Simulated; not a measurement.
# Collinear magnetic orders of Mn3PdN, part 2 of 2

Aim: find out whether Mn3PdN carries moments, and which collinear order costs least.

Plane-wave spin-polarised DFT; first run at PBEsol; each input names its own settings.

So far, largest site moment (μB): step 2 (run 1 (ferro +++)) 2.76; step 3 (order 2, typed as ferri ++−) 2.83; step 4 (order 3, typed as antiferro q=(0,1/2,1/2) +−+−+−) 2.85.

In doubt: warnings of the run leave room for a lower electronic state (step 5), so energies may not be the lowest and differences between runs may mislead.

### 5. Start 4: antiferro q=(0,0,1/2) +−+−+−

Level of this step: PBEsol; plane-wave spin-polarised DFT, collinear, default PAW files, self-consistent single point.

A self-consistent run from these starting moments shows which magnetic state they lead to.

This order needs a doubled cell of 10 atoms.

This run holds the same structure in another cell (b 7.958 → 3.979 Å, c 5.627 → 7.958 Å, α 45.0 → 90.0°).

Input file input.yaml:

```yaml
crystal:
  lattice:
    - [3.979, 0.0, 0.0]
    - [0.0, 3.979, 0.0]
    - [0.0, 0.0, 7.958]
  atoms:
    - { symbol: Mn, position: [0.0, 0.5, 0.25], spin: 3.5 }
    - { symbol: Mn, position: [0.0, 0.5, 0.75], spin: -3.5 }
    - { symbol: Mn, position: [0.5, 0.0, 0.25], spin: 3.5 }
    - { symbol: Mn, position: [0.5, 0.0, 0.75], spin: -3.5 }
    - { symbol: Mn, position: [0.5, 0.5, 0.0], spin: 3.5 }
    - { symbol: Mn, position: [0.5, 0.5, 0.5], spin: -3.5 }
    - { symbol: Pd, position: [0.0, 0.0, 0.0] }
    - { symbol: Pd, position: [0.0, 0.0, 0.5] }
    - { symbol: "N", position: [0.5, 0.5, 0.25] }
    - { symbol: "N", position: [0.5, 0.5, 0.75] }
magnetization:
  spin_polarized: true
kpoints:
  mp_grid: { grid: [8, 8, 4] }
hamiltonian:
  xc: pbesol
scf:
  occupations: { method: fermi_dirac, width: 0.15 }
checkpoint:
  write: ground.run
  compress: false
  write_wavefunctions: false
  write_every: 100000
```

The run is started by

```sh
$ dft run input.yaml --threads 4 --pin off --max-ram 8192MiB --backend cpu --events-out ev --progress --plain --runs-dir out
```

Numbers of over 12 decimals in the logs are rounded to 6 here.

Output:

```text
[...]
Crystal: 10 atoms, lattice volume = 125.995 Å³
Basis set: ecut = 420 eV, 2459 PW (Γ)
Bands: 96, of which v1, the nominal top of the filled ones, is band 68 counted from 1 (67 counted from 0)
Symmetry: 8 space group operations
[...]
k-points: 45 of 256 (time reversal used)
[...]
Starting moments: Σ|m| = 21 μB on 6 of 10 sites
[...]
Per-site moments (μB) at R_I (Å): [(2.865065, 0.820669), (-2.865065, 0.820669), (2.865065, 0.820669), (-2.865065, 0.820669), (2.668176, 0.820669), (-2.668176, 0.820669), (0.124951, 1.160601), (-0.124951, 1.160601), (-0.052774, 0.820669), (0.052774, 0.820669)]
Free energy (F): -37785.256061 eV
[...]
Internal energy: -37784.648456 eV  (E = F + TS)
E sigma→0 (E₀):  -37784.952258 eV
Entropy (-TS):   -0.607605 eV (-60.761 meV/atom)
Fermi energy:    16.143355 eV
[...]
[key lines of the parts left out:]
SCF converged after 15 iterations
Magnetization: 0.0000 μB (68.0000 up, 68.0000 down)
```

Wall time 32 s (4 threads of Arm Neoverse V1, shared host); peak memory 0.98 GiB.

The run ends antiferromagnetic, with moments up to 2.87 μB, 42.7 meV an atom below the first run in free energy.

### 6. Order 5, typed as antiferro q=(0,0,1/2) +−−++−

A self-consistent run from these starting moments shows which magnetic state they lead to.

This order needs a doubled cell of 10 atoms.

Changes to input.yaml since step 5:

```diff
@@ -8,4 +8,4 @@
     - { symbol: Mn, position: [0.0, 0.5, 0.75], spin: -3.5 }
-    - { symbol: Mn, position: [0.5, 0.0, 0.25], spin: 3.5 }
-    - { symbol: Mn, position: [0.5, 0.0, 0.75], spin: -3.5 }
+    - { symbol: Mn, position: [0.5, 0.0, 0.25], spin: -3.5 }
+    - { symbol: Mn, position: [0.5, 0.0, 0.75], spin: 3.5 }
     - { symbol: Mn, position: [0.5, 0.5, 0.0], spin: 3.5 }
```

Output:

```text
[...]
Crystal: 10 atoms, lattice volume = 125.995 Å³
Basis set: ecut = 420 eV, 2459 PW (Γ)
Bands: 96, of which v1, the nominal top of the filled ones, is band 68 counted from 1 (67 counted from 0)
Symmetry: 8 space group operations
[...]
k-points: 45 of 256 (time reversal used)
[...]
Starting moments: Σ|m| = 21 μB on 6 of 10 sites
[...]
Free energy (F): -37785.654999 eV
[...]
Internal energy: -37785.085555 eV  (E = F + TS)
E sigma→0 (E₀):  -37785.370277 eV
Entropy (-TS):   -0.569445 eV (-56.944 meV/atom)
Fermi energy:    16.189792 eV
[...]
[key lines of the parts left out:]
SCF converged after 14 iterations
Magnetization: 0.0000 μB (68.0000 up, 68.0000 down)
```

Run time: 30 s. Hardware: 4 threads; peak memory 0.98 GiB.

The run ends antiferromagnetic, with moments up to 2.82 μB, 82.6 meV an atom below the first run in free energy.

### 7. Energies of the orders

Lowest of the starts tried; no proof of the ground state. Ranking, by row:

| typed order | final state | order kept | energy over the lowest (meV an atom) | energy (meV a magnetic atom) | largest moment (μB) | net moment (μB a cell) | atoms |
| --- | --- | --- | --- | --- | --- | --- | --- |
| antiferro q=(0,0,1/2) +--++- | antiferromagnetic | yes | 0 | 0 | 2.815 | 0 | 10 |
| ferri ++- | ferrimagnetic | yes | 15.02 | 25.03 | 2.83 | 3.163 | 5 |
| antiferro q=(0,1/2,1/2) +-+-+- | antiferromagnetic | yes | 34.16 | 56.93 | 2.849 | 0 | 10 |
| antiferro q=(0,0,1/2) +-+-+- | antiferromagnetic | yes | 39.89 | 66.49 | 2.865 | 0 | 10 |
| ferro +++ | ferromagnetic | yes | 82.64 | 137.7 | 2.757 | 9.707 | 5 |

### 8. Check by the couplings

Couplings from a run on the lowest state (constrained moments), the nearest shells, then any above a tenth of the largest J:

| pair | distance (Å) | mean J (meV) | range within the shell (meV) |
| --- | --- | --- | --- |
| Mn–Mn | 2.81 | -8.33 | 4.8 |
| Mn–Mn | 3.98 | 3.80 | 4.8 |
| Mn–Mn | 4.87 | 0.640 | 0.45 |
| Mn–Mn | 5.63 | -0.746 | 10.0 |
| Mn–Mn | 6.29 | 0.627 | 1.1 |

With E = −Σ J e·e over ordered pairs, summed pair by pair out to 6.89 Å, the orders cost (meV a magnetic atom):

| typed order | self-consistent | from the couplings |
| --- | --- | --- |
| antiferro q=(0,0,1/2) +--++- | 0.0 | 0.0 |
| ferri ++- | 25.0 | -3.5 |
| antiferro q=(0,1/2,1/2) +-+-+- | 56.9 | 36.5 |
| antiferro q=(0,0,1/2) +-+-+- | 66.5 | 34.4 |
| ferro +++ | 137.7 | 72.0 |

### 9. Summary of results

```json
{"lowest state found": "antiferromagnetic (typed antiferro q=(0,0,1/2) +−−++−)", "largest site moment in that state": "2.82 μB", "net moment a cell in that state": "0 μB", "next state": "ferrimagnetic, 25.0 meV a magnetic atom higher"}
```

What this shows: Of the runs that finished, the antiferromagnetic state from the start «antiferro q=(0,0,1/2) +−−++−» lies lowest, with moments up to 2.82 μB, 25 meV a magnetic atom below the next, a ferrimagnetic state. A coupling run on the lowest state with moments reads a negative rotation (-361 meV a cell at q = (0.00, -0.50, 0.00) of its cell, a point of a coarse mesh), so another order, collinear or not, may lie lower; for orders in the ranking the self-consistent energies outweigh this reading. The couplings rank the orders otherwise than the self-consistent runs; why was not tested.

**Limits.** Only free energies at a smearing of 0.15 eV are compared; with states at the Fermi level the differences shift at zero width. Only 5 distinct collinear end states were compared; further patterns, canted and longer-period orders are not in the ranking. The cell is a database entry; whether it is the phase that this substance takes at low temperature was not checked, so the results belong to this structure alone.

[Logs and program files are shortened in this print: banners, set-up blocks, solver, clock and traceback lines can be left out without a mark of their own.]

[Logs are printed without paths, hosts, clocks, repeated set-up lines and the standing remarks that a program may print on its own settings, such as how far it seeks lower states.]

[Hosts, paths, dates, database ids (printed as entryN), source tags and the programs' standing remarks are cut or masked in the printed files.]

[Where a cell is said to come from a database of computed structures, the database is the Materials Project.]
